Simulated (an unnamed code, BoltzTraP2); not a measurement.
# Carriers in NaLaS2

Aim: where do the bands of NaLaS2 have their extrema, how heavy are electrons and holes, and what Seebeck coefficient follows?

Calculated with the unnamed code; DFT LDA, scalar-relativistic, plane waves, PAW.

## 1. The structure

Symmetry: R-3m, No. 166, trigonal system. The conventional cell has a = 4.217 Å, b = 4.217 Å, c = 19.851 Å, α = 90.00°, β = 90.00°, γ = 120.00°. Nearest to Na lie 6 S at 2.99 Å. La has 6 S at 2.90 Å nearest. Nearest to S lie 3 La at 2.90 Å and 3 Na at 2.99 Å. Farther neighbours and most contacts between anions are not listed.

## 2. A first look on a coarse mesh

A cheap first run: it tells metal from semiconductor and sets the mesh and the occupations of what follows.

input.yaml reads:

```yaml
crystal:
  lattice:
    - [2.108521, 1.217355, 6.617156]
    - [-2.108521, 1.217355, 6.617156]
    - [0.0, -2.43471, 6.617156]
  atoms:
    - { symbol: Na, position: [0.5, 0.5, 0.5] }
    - { symbol: La, position: [1.0, 0.0, 0.0] }
    - { symbol: S, position: [0.745632, 0.745632, 0.745632] }
    - { symbol: S, position: [0.254368, 0.254368, 0.254368] }
kpoints:
  mp_grid: { grid: [6, 6, 6] }
hamiltonian:
  xc: lda
scf:
  occupations: { method: gaussian, width: 0.1 }
output:
  forces: true
  stress: true
  eigenvalues: true
```

Run with:

```sh
$ dft run input.yaml --threads 2 --pin off --max-ram 5120MiB --backend cpu --events-out ev --progress --plain --runs-dir out
```

Numbers of over 12 decimals in the logs are rounded to 6 here.

Log:

```text
basis.fft_grid_basis auto: the FFT boxes are laid along the combinations [[1, 0, -1], [0, 1, -1], [0, 0, 1]] of the cell's own vectors, 4.217, 4.217 and 7.051 Å long. The dense box has 30×30×48 points. Along the cell's own vectors, as sized, it would have 48×48×48, 2.56 times as many. Of the 12 symmetry operations that the crystal satisfies within crystal.symmetry.tolerance (time reversal apart; of a slab, those that [...]
Engine: dft, aarch64-unknown-linux-gnu
Pseudopotentials: kind: paw
Pseudopotential: Na, paw, valence charge 9, recommended cutoff 420 eV (normal), Na.paw
Pseudopotential: La, paw, valence charge 11, recommended cutoff 420 eV (normal), La.paw
Pseudopotential: S, paw, valence charge 6, recommended cutoff 420 eV (normal), S.paw
Functional definition: SPW92
  exchange = slater_x
  correlation = pw_c
Crystal: 4 atoms, lattice volume = 101.910 Å³
Basis set: ecut = 420 eV, 2003 PW (Γ), FFT grids on a1−a3, a2−a3, a3
Bands: 20, of which v1, the nominal top of the filled ones, is band 16 counted from 1 (15 counted from 0)
Symmetry: 12 space group operations
Space group: R-3m (ITA 166), of the structure as read, at distance tolerance 4.7e-5 Å
k-points: 32 of 216
Non-local potential: Na, projectors of the file, l = 0: 3, l = 1: 2, l = 2: 1
Non-local potential: La, projectors of the file, l = 0: 3, l = 1: 2, l = 2: 2, l = 3: 3
Non-local potential: S, projectors of the file, l = 0: 2, l = 1: 2, l = 2: 2
PAW form: soft (Blöchl's): semilocal exchange-correlation on the pseudo side does not see the compensation charge
PAW frozen core: Na, regenerated for the run's functional, and the local potential with it (the file was generated under x = pbe(κ = 0.804, μ = 0.219515), c = pbe(β = 0.066725))
PAW frozen core: La, regenerated for the run's functional, and the local potential with it (the file was generated under x = pbe(κ = 0.804, μ = 0.219515), c = pbe(β = 0.066725))
PAW frozen core: S, regenerated for the run's functional, and the local potential with it (the file was generated under x = pbe(κ = 0.804, μ = 0.219515), c = pbe(β = 0.066725))
PAW one-centre angular grid: Na, 110 points (default); XC on 64 Gauss nodes
PAW one-centre angular grid: La, 590 points (default); XC on 64 Gauss nodes
PAW one-centre angular grid: S, 110 points (default); XC on 64 Gauss nodes
Initial density: superposition of atomic densities (neutral atoms: chi_scale 0, normalization atom), corrected by the library's trained network
Initial wavefunctions: pseudopotential atomic-orbital guess
Functional: x = slater, c = lda
SCF iter   1: F=—  HF=-9289.227608 eV  |F-HF|=—  |Δ(HF+E_count)|=         —  Δρ=6.46e-3  dr2=5.14e-2  ethr=1.77e-3  ⟨swp⟩=3.5  Hψ=2438  notcnv=0
preconditioner: auto → Resta (q_TF=auto, 2.249 Å⁻¹)  ε∞=4.1  [insulator: Δε(μ)=2.331 eV  Ē_g=9.796 eV  σ=0.100 eV  W_gap=1.00  n_scr=22 (ndim 8)  ℏωp=17.3 eV  f_vac=0.001  D(μ)=0.00/eV (n_scr^D=0)  ε∞_Penn≈4.1]
SCF iter   2: F=—  HF=-9289.213895 eV  |F-HF|=—  |Δ(HF+E_count)|=   1.37e-2  Δρ=2.52e-3  dr2=5.04e-3  ethr=1.61e-4  ⟨swp⟩=3.2  Hψ=1524  notcnv=0
SCF iter   3: F=—  HF=-9289.212771 eV  |F-HF|=—  |Δ(HF+E_count)|=   1.12e-3  Δρ=1.08e-3  dr2=1.14e-3  ethr=1.57e-5  ⟨swp⟩=1.3  Hψ=684  notcnv=0
SCF iter   4: F=—  HF=-9289.212527 eV  |F-HF|=—  |Δ(HF+E_count)|=   2.44e-4  Δρ=1.41e-4  dr2=2.10e-5  ethr=3.57e-6  ⟨swp⟩=2.1  Hψ=1006  notcnv=0
SCF iter   5: F=—  HF=-9289.212528 eV  |F-HF|=—  |Δ(HF+E_count)|=   1.49e-6  Δρ=5.28e-5  dr2=2.24e-6  ethr=6.57e-8  ⟨swp⟩=2.0  Hψ=1152  notcnv=0
SCF iter   6: F=-9289.212529 eV  HF=-9289.212529 eV  |F-HF|=9.42e-9  |Δ(HF+E_count)|=   8.36e-7  Δρ=7.94e-6  dr2=3.07e-8  ethr=3.13e-10  ⟨swp⟩=5.3  Hψ=3549  notcnv=0
SCF 1 converged in 6 iterations: F = -9289.212529 eV  dr2 = 3.07e-8
  greatest PAW one-centre occupation: 0.999 electrons in one spin orbital (limit 2), on the Na atom at site 0 (counted from 0), in its partial waves of l = 0
SCF converged after 6 iterations
Free energy (F): -9289.212529 eV
Harris-Foulkes:  -9289.212529 eV  (|F-HF|=9.42e-9)
Internal energy: -9289.212529 eV  (E = F + TS)
E sigma→0 (E₀):  -9289.212529 eV
Fermi energy:    6.273966 eV
--- Per-component energies (eV) ---
  E_band       = -274.510908
  E_kinetic    = 526.368464
  E_local      = -1917.514621  (includes V_loc(G=0)·N_el)
  E_nonlocal   = 275.641369
  E_hartree    = 666.859660
  E_xc         = -369.421988
  E_vxc        = -373.038048  (∫ρ·V_xc dr)
  E_paw        = -6627.167336  (= ΣΔE_a)
  E_vpaw       = -119.689696  (= ΣTr[D̂ρ^β])
  E_aug_tail   = -0.000005  (compensation charges beyond the density's cutoff)
  E_ewald      = -1844.748073
  E_core_change = 0.770001  (= ΣΔE_core)
  E_smearing   = -0.000000  (= −TS)
  E_closure    = -0.000000  (closes the sum)
  Σ components = -9289.212529   (vs F -9289.212529, Δ=0.00e0)
--- Forces (eV/Å), atoms counted from 1 ---
  atom   1  Na     0.00000000     0.00000000     0.00000000
  atom   2  La     0.00000000     0.00000000     0.00000000
  atom   3  S      0.00000000     0.00000000    -0.27703407
  atom   4  S      0.00000000    -0.00000000     0.27703407
  max |Σ_I F_I| component: 5.55e-17 eV/Å
--- Stress (GPa, compression-positive) ---
       -3.313774       0.000000       0.000000
        0.000000      -3.313774      -0.000000
        0.000000      -0.000000      -3.176113
  P = ⅓ Tr σ = -3.2679 GPa (-32.679 kbar)
--- Band table (eV; the first three rows and the last of 32) ---
  k-point 0: bands = [... 12 lower, 3.6241, 4.9918, 4.9918, 5.0110, 8.5575, 8.7162, 8.7162, 8.7970]
  k-point 1: bands = [... 12 lower, 3.7099, 4.2755, 4.8544, 5.0340, 8.2267, 8.6557, 8.7250, 8.8232]
  k-point 2: bands = [... 12 lower, 3.7571, 4.0293, 4.6200, 4.7731, 8.0963, 8.6375, 8.6433, 8.7857]
  k-point 31: bands = [... 12 lower, 3.6963, 3.7194, 4.8754, 4.8754, 8.5095, 8.7842, 8.7842, 8.7882]
```

It took 1.6 s on 2 threads of Arm Neoverse V2, shared host; peak memory 0.37 GiB; 3.1 s of CPU time.

In the SCF lines HF is the Harris–Foulkes energy and dr2 the Hartree energy of the density residual, in eV; the loop may stop once dr2 is under the threshold and the program's other checks hold. Hψ counts applications of the Hamiltonian.

This step gave:

```yaml
free_energy: -9289.2125 eV
pressure: -3.268 GPa
energy_per_atom: -2322.3031 eV
volume_per_atom: 25.48 Å³
vbm_k: 0, 0.1667, 0.1667
cbm_k: 0, -0.5, -0.5
gap_on_the_ground_state_mesh: 2.410 eV
direct_gap_on_the_ground_state_mesh: 2.815 eV
```

Force by atom:

| atom | x (eV/Å) | y (eV/Å) | z (eV/Å) | size |
| --- | --- | --- | --- | --- |
| Na1 | 0.000 | 0.000 | 0.000 | 0.000 |
| La2 | 0.000 | 0.000 | 0.000 | 0.000 |
| S3 | 0.000 | 0.000 | -0.277 | 0.277 |
| S4 | 0.000 | 0.000 | 0.277 | 0.277 |

The cell starts stretched (-3.3 GPa), and the mesh shows a gap of 2.41 eV.

## 3. Relaxation

Gaps and masses hang on the geometry, which is therefore relaxed at this level first.

input.yaml, the sections that differ from step 2:

```yaml
kpoints:
  mp_grid: { grid: [9, 9, 9] }
scf:
  occupations: { method: gaussian, width: 0.02 }
output:
  forces: true
  stress: true
  eigenvalues: true
  write_density: true
  write_potential: true
  elf: true
  volumetric_format: npy
relax:
  adjacent_minimum: "off"
  f_tol: 0.005
  max_steps: 80
  cell: { stress_tol: 0.05 }
# crystal, hamiltonian: as in step 2
```

Log:

```text
[...]
Crystal: 4 atoms, lattice volume = 101.910 Å³
Basis set: ecut = 420 eV, 2003 PW (Γ), FFT grids on a1−a2, a2, −a2+a3
Bands: 20, of which v1, the nominal top of the filled ones, is band 16 counted from 1 (15 counted from 0)
Symmetry: 12 space group operations
[...]
k-points: 85 of 729
[...]
SCF iter   1: F=—  HF=-9289.228424 eV  |F-HF|=—  |Δ(HF+E_count)|=         —  Δρ=6.45e-3  dr2=5.15e-2  ethr=1.77e-3  ⟨swp⟩=4.6  Hψ=7028  notcnv=0
[...]
SCF iter   6: F=-9289.213021 eV  HF=-9289.213021 eV  |F-HF|=2.00e-10  |Δ(HF+E_count)|=   9.96e-7  Δρ=7.07e-6  dr2=2.97e-8  ethr=3.13e-10  ⟨swp⟩=7.7  Hψ=13061  notcnv=0
SCF 1 converged in 6 iterations: F = -9289.213021 eV  dr2 = 2.97e-8
[...]
relax step   1: F+E_penalty+E_count = -9289.21302093 eV  Δ(F+E_penalty+E_count) = +0.000e0 eV  max|allowed force component| = 2.767e-1 eV/Å  Δτ_max = 0.0000 Å  P = -3.270 GPa  Ω = 101.910 Å³  (6 SCF iters, dr2 threshold 1.00e-7 eV, accepted)
Crystal: 4 atoms, lattice volume = 92.879 Å³
Basis set: ecut = 420 eV, 1803 PW (Γ), FFT grids on a1−a2, a2, −a2+a3
[...]
iter 1 solved again at ethr=4.32e-4 eV; its pass at ethr=3.10e-3 eV (dr2=1.38e-1 eV) is discarded
[...]
SCF iter   6: F=-9289.155074 eV  HF=-9289.155074 eV  |F-HF|=9.41e-9  |Δ(HF+E_count)|=   1.26e-6  Δρ=6.35e-6  dr2=4.39e-8  ethr=1.25e-9  ⟨swp⟩=11.3  Hψ=14710  notcnv=0
SCF 2 converged in 6 iterations: F = -9289.155074 eV  dr2 = 4.39e-8
  Residual-converged pass: ⟨swp⟩=1.0  Hψ=2040  notcnv=0  max |occ|·‖R‖ = 7.1e-9 eV (tolerance 1.0e-8 eV)  dr2=4.39e-8  dr2_onsite=1.19e-8  max |Δocc| = 0.0e0
relax step   2: F+E_penalty+E_count = -9289.15507406 eV  Δ(F+E_penalty+E_count) = +5.795e-2 eV  max|allowed force component| = 9.111e-1 eV/Å  Δτ_max = 0.0853 Å  P = +4.325 GPa  Ω = 92.879 Å³  energy of the carried Pulay correction = +3.126e-4 eV  (6 SCF iters, dr2 threshold 4.00e-7 eV, rejected (line search))
Crystal: 4 atoms, lattice volume = 97.818 Å³
Basis set: ecut = 420 eV, 1899 PW (Γ), FFT grids on a1−a2, a2, −a2+a3
[...]
SCF iter   9: F=-9289.269938 eV  HF=-9289.269938 eV  |F-HF|=3.64e-12  |Δ(HF+E_count)|=  1.82e-11  Δρ=9.99e-8  dr2=2.01e-11  ethr=1.00e-12  ⟨swp⟩=6.4  Hψ=8294  notcnv=0
the search or the solves at the SCF's close seem to have found levels that the self-consistency loop had missed (the run counts 5). By its estimate they hold under 1e-12 electrons; where the run keeps them, the occupations were computed again with them
SCF 3 converged in 9 iterations: F = -9289.269938 eV  dr2 = 2.01e-11
relax step   3: F+E_penalty+E_count = -9289.26993834 eV  Δ(F+E_penalty+E_count) = -5.692e-2 eV  max|allowed force component| = 4.164e-2 eV/Å  Δτ_max = 0.0006 Å  P = -1.073 GPa  Ω = 97.818 Å³  energy of the carried Pulay correction = +1.382e-4 eV  (9 SCF iters, accepted)
[...]
relax step   4: F+E_penalty+E_count = -9289.27836115 eV  Δ(F+E_penalty+E_count) = -8.423e-3 eV  max|allowed force component| = 1.284e-3 eV/Å  Δτ_max = 0.0188 Å  P = +0.158 GPa  Ω = 95.144 Å³  energy of the carried Pulay correction = +2.315e-4 eV  (5 SCF iters, dr2 threshold 4.00e-7 eV, accepted)
[...]
relax step   5: F+E_penalty+E_count = -9289.27864048 eV  Δ(F+E_penalty+E_count) = -2.793e-4 eV  max|allowed force component| = 1.568e-2 eV/Å  Δτ_max = 0.0045 Å  P = +0.023 GPa  Ω = 95.393 Å³  energy of the carried Pulay correction = +2.227e-4 eV  (4 SCF iters, dr2 threshold 1.42e-7 eV, accepted)
[...]
relax step   6: F+E_penalty+E_count = -9289.27867944 eV  Δ(F+E_penalty+E_count) = -3.895e-5 eV  max|allowed force component| = 1.458e-4 eV/Å  Δτ_max = 0.0026 Å  P = -0.003 GPa  Ω = 95.363 Å³  energy of the carried Pulay correction = +2.238e-4 eV  (4 SCF iters, dr2 threshold 1.54e-8 eV, accepted)
[...]
SCF iter   4: F=-9289.278482 eV  HF=-9289.278482 eV  |F-HF|=1.82e-12  |Δ(HF+E_count)|=  1.82e-12  Δρ=1.37e-7  dr2=1.47e-11  ethr=1.00e-12  ⟨swp⟩=6.5  Hψ=9412  notcnv=0
SCF 7 converged in 4 iterations: F = -9289.278482 eV  dr2 = 1.47e-11
relax step   7: F+E_penalty+E_count = -9289.27848236 eV  Δ(F+E_penalty+E_count) = +1.971e-4 eV  max|allowed force component| = 1.362e-4 eV/Å  Δτ_max = 0.0000 Å  P = -0.004 GPa  Ω = 95.363 Å³  stress off target by 3.84e-3 GPa  SCF on the basis re-selected at this cell (its energy is not comparable with the rows above)  (4 SCF iters)
basis re-selected at this cell: Δ(F+E_penalty+E_count) = +1.971e-4 eV, ΔP = -0.000 GPa vs the last step (what re-selecting the basis moved, of the pressure what is left beyond the Pulay correction that the steps carried, after the strain that the cell walked since its last selection, with what the two solves' SCF thresholds leave and, on support functions, any second-order correction that the steps lacked; it is no m [...]
SCF converged after 4 iterations
Free energy (F): -9289.278482 eV
[...]
Internal energy: -9289.278482 eV  (E = F + TS)
E sigma→0 (E₀):  -9289.278482 eV
Fermi energy:    6.942047 eV
[...]
--- Forces (eV/Å), atoms counted from 1 ---
  atom   1  Na    -0.00000000    -0.00000000    -0.00000000
  atom   2  La    -0.00000000     0.00000000    -0.00000000
  atom   3  S      0.00000000     0.00000000    -0.00013622
  atom   4  S     -0.00000000    -0.00000000     0.00013622
  max |Σ_I F_I| component: 4.63e-18 eV/Å
--- Stress (GPa, compression-positive) ---
       -0.003842       0.000000      -0.000000
        0.000000      -0.003842      -0.000000
       -0.000000      -0.000000      -0.003164
  P = ⅓ Tr σ = -0.0036 GPa (-0.036 kbar)
--- Band table (eV; the first three rows and the last of 85) ---
  k-point 0: bands = [... 12 lower, 4.1345, 5.6489, 5.6489, 5.7179, 9.4114, 9.4114, 9.4306, 9.7119]
  k-point 1: bands = [... 12 lower, 4.1853, 5.2688, 5.5722, 5.7371, 9.0899, 9.4494, 9.6331, 9.7213]
  k-point 2: bands = [... 12 lower, 4.2743, 4.5179, 5.4528, 5.6231, 8.9037, 9.4862, 9.5503, 9.7397]
  k-point 84: bands = [... 12 lower, 4.2857, 4.9119, 5.2308, 5.4185, 9.0004, 9.5130, 9.5614, 9.6879]
--- Relaxed structure (6 steps of the walk, 5 accepted, 1 SCFs on fresh bases) ---
  F+E_penalty+E_count = -9289.27848236 eV   max|allowed force component| = 1.362e-4 eV/Å   (the final SCF, on the basis selected at the relaxed cell)
  cell:  # Å, volume = 95.3629 Å³
    - [2.076207, 1.198699, 6.386271]
    - [-2.076207, 1.198699, 6.386271]
    - [0, -2.397397, 6.386271]
  atoms:
    - { symbol: Na, position: [0.5, 0.5, 0.5] }
    - { symbol: La, position: [1.0, 5.551115123125783e-17, 0.0] }
    - { symbol: S, position: [0.746450, 0.746450, 0.746450] }
    - { symbol: S, position: [0.253550, 0.253550, 0.253550] }
```

The job ended after 35 s (2 threads; peak memory 0.48 GiB; 68 s of CPU time).

Relaxation path:

| step | energy less that of the first step (eV) | largest force component (eV/Å) | pressure (GPa) | volume (Å³) |
| --- | --- | --- | --- | --- |
| 1 | 0.0000 | 0.2767 | -3.27 | 101.91 |
| 2 | 0.0579 | 0.9111 | 4.32 | 92.88 |
| 3 | -0.0569 | 0.0416 | -1.07 | 97.82 |
| 4 | -0.0653 | 0.0013 | 0.16 | 95.14 |
| 5 | -0.0656 | 0.0157 | 0.02 | 95.39 |
| 6 | -0.0657 | 0.0001 | 0.00 | 95.36 |
| 7* | -0.0655 | 0.0001 | 0.00 | 95.36 |

Relaxation steps marked * repeat the geometry before them on a plane-wave basis chosen anew for their cell, so energy and pressure can jump there. Relaxation step 2 was tried and not accepted.

Forces are held to the 12 operations that the run works with; a distortion that breaks them can't arise in this run.

| conventional cell, symmetrised | before | after | change |
| --- | --- | --- | --- |
| a (Å) | 4.217 | 4.152 | -1.5 % |
| b (Å) | 4.217 | 4.152 | -1.5 % |
| c (Å) | 19.851 | 19.159 | -3.5 % |
| volume (Å³/atom) | 25.48 | 23.84 | -6.4 % |

The atoms that moved most (Å, as changes of fractional coordinates times the final cell):

| atom | dx | dy | dz | length |
| --- | --- | --- | --- | --- |
| S3 | 0.000 | 0.000 | 0.016 | 0.016 |
| S4 | 0.000 | 0.000 | -0.016 | 0.016 |

Final coordinates:

```xyz
4
Lattice="2.0762 1.1987 6.3863 -2.0762 1.1987 6.3863 0.0000 -2.3974 6.3863" Properties=species:S:1:pos:R:3 pbc="T T T"
Na    0.0000    0.0000    9.5794
La    2.0762    1.1987    6.3863
S     0.0000    0.0000   14.3011
S     0.0000    0.0000    4.8577
```

This step gave:

* free energy: -9289.2785 eV
* pressure: -0.003616 GPa
* energy per atom: -2322.3196 eV
* volume per atom: 23.84 Å³
* VBM k: 0, 0.1111, 0.1111
* CBM k: 0.1111, -0.4444, -0.4444
* gap on the ground-state mesh: 2.378 eV
* direct gap on the ground-state mesh: 2.773 eV

Electrostatic potential energy in the ac plane of the conventional cell at fractional y = 0.333, with atoms of Na and La and S within 0.2 Å of it. With pseudopotentials it is smooth inside the atoms' cores, unlike the true potential.

Ten even steps from '_' (-31 eV) to '@' (11 eV), each cell a mean:
```
%%######%%%%@@@@@@@@@@@@@@%%
@@@@%%@@@@@@@@@@@@@@@@@@@@@@
@@@@@@@@@@@@@@@@%%%%%%@@@@@@
@@@@@@@@@@@@%%++..__..==%%@@
@@@@@@@@@@@@%%**--::--++%%@@
@@@@@@@@@@@@@@@@@@@@@@@@@@@@
@@%%%%%%@@@@@@@@@@@@@@@@@@@@
%%######%%%%@@@@@@@@@@@@@@%%
%%######%%%%@@%%######%%@@%%
@@@@@@@@@@@@##::__..__::**@@
@@@@@@@@@@@@%%++::::::==%%@@
@@@@@@@@@@@@@@@@@@@@@@@@@@@@
@@@@@@@@@@@@@@@@@@@@@@@@@@@@
@@@@@@@@@@@@@@@@@@@@@@@@@@@@
@@@@@@@@@@@@%%**++++++**%%%%
%%@@@@@@%%##--____::____::**
%%@@@@@@%%##==..__..____--##
@@@@@@@@@@@@%%%%##**####%%@@
@@@@@@@@@@@@@@@@@@@@@@@@@@@@
@@@@@@@@@@@@@@@@@@@@@@@@@@@@
@@@@@@@@@@@@@@@@@@%%%%@@@@@@
@@@@@@@@@@@@%%--......--##@@
@@@@@@@@@@@@%%==......--##@@
%%######%%%%@@@@@@%%%%@@@@%%
```
Columns run along a (4.2 Å; values clipped at the 3rd and 97th percentile), rows up along c (19.2 Å), edges of the conventional cell, whose origin can differ from the input's. Atoms in or near the plane, at fractional coordinates: Na at (0.67, 0.83), La at (0.67, 0.33), S at (0.67, 0.08), S at (0.67, 0.59).

ELF in the ac plane of the conventional cell at fractional y = 0.333, with atoms of Na and La and S within 0.2 Å of it. It is the smooth field of the valence electrons, not physical close to the nuclei.

Ten even steps from '_' (0.02) to '@' (0.84), each cell a mean:
```
::------::..____......____..
++******++==--..________::==
**##%%##**==::____..____..--
....::::..__..==++++++++..__
::------::____--++++++==..__
##%%%%%%##++::__________::==
==++++++==--::..________::--
..------::..__..::::::..____
..::--::::::==##%%@@%%##++::
==..__..--##@@@@**--++%%@@%%
++..__..==##@@@@%%##%%@@@@%%
__________..==++######**==::
....::::....______________..
##%%%%%%##++::__________..==
++##%%##++--::==++****==::::
....::::..--%%@@**==++%%%%==
..::----..--##@@##**##%%##==
**%%%%%%**--::::--====--::--
**######**==::__________::==
________________......______
..______..--++##%%%%%%##**--
++..__..==%%@@@@##++**@@@@%%
--..__..::**@@@@##++**@@@@##
::------....--**##%%##**==::
```
Columns run along a (4.2 Å), rows up along c (19.2 Å), edges of the conventional cell, whose origin can differ from the input's. Atoms in or near the plane, at fractional coordinates: Na at (0.67, 0.83), La at (0.67, 0.33), S at (0.67, 0.08), S at (0.67, 0.59).

Valence density in the ac plane of the conventional cell at fractional y = 0.333, with atoms of Na and La and S within 0.2 Å of it. It is the smooth field of the valence electrons, not physical close to the nuclei.

Ten steps, logarithmic in the rise over the least value, from '0' (0 e/Å³) to '9' (11 e/Å³), each cell a mean:
```
22222100000001
22222100000001
11211100111000
00000015899620
00000014798510
12221100000001
22222100000001
22222100000001
12221123333321
10001235444542
10001234444432
00000001121110
00000000000000
12221100000001
12221123343321
11111245555543
11111245555542
22222112232211
11211100000000
00000000000000
00000012222210
10001234444432
11011234444442
12222112232221
```
Columns run along a (4.2 Å), rows up along c (19.2 Å), edges of the conventional cell, whose origin can differ from the input's. Atoms in or near the plane, at fractional coordinates: Na at (0.67, 0.83), La at (0.67, 0.33), S at (0.67, 0.08), S at (0.67, 0.59).

[end of part 1 of 3]

[Launcher and loader lines and one remark on files are left out of these logs.]

[Logs are printed without paths, hosts, clocks, repeated set-up lines and the standing remarks that a program may print on its own settings, such as how far it seeks lower states.]

[Hosts, paths, dates, database ids (printed as entryN), source tags and the programs' standing remarks are cut or masked in the printed files.]
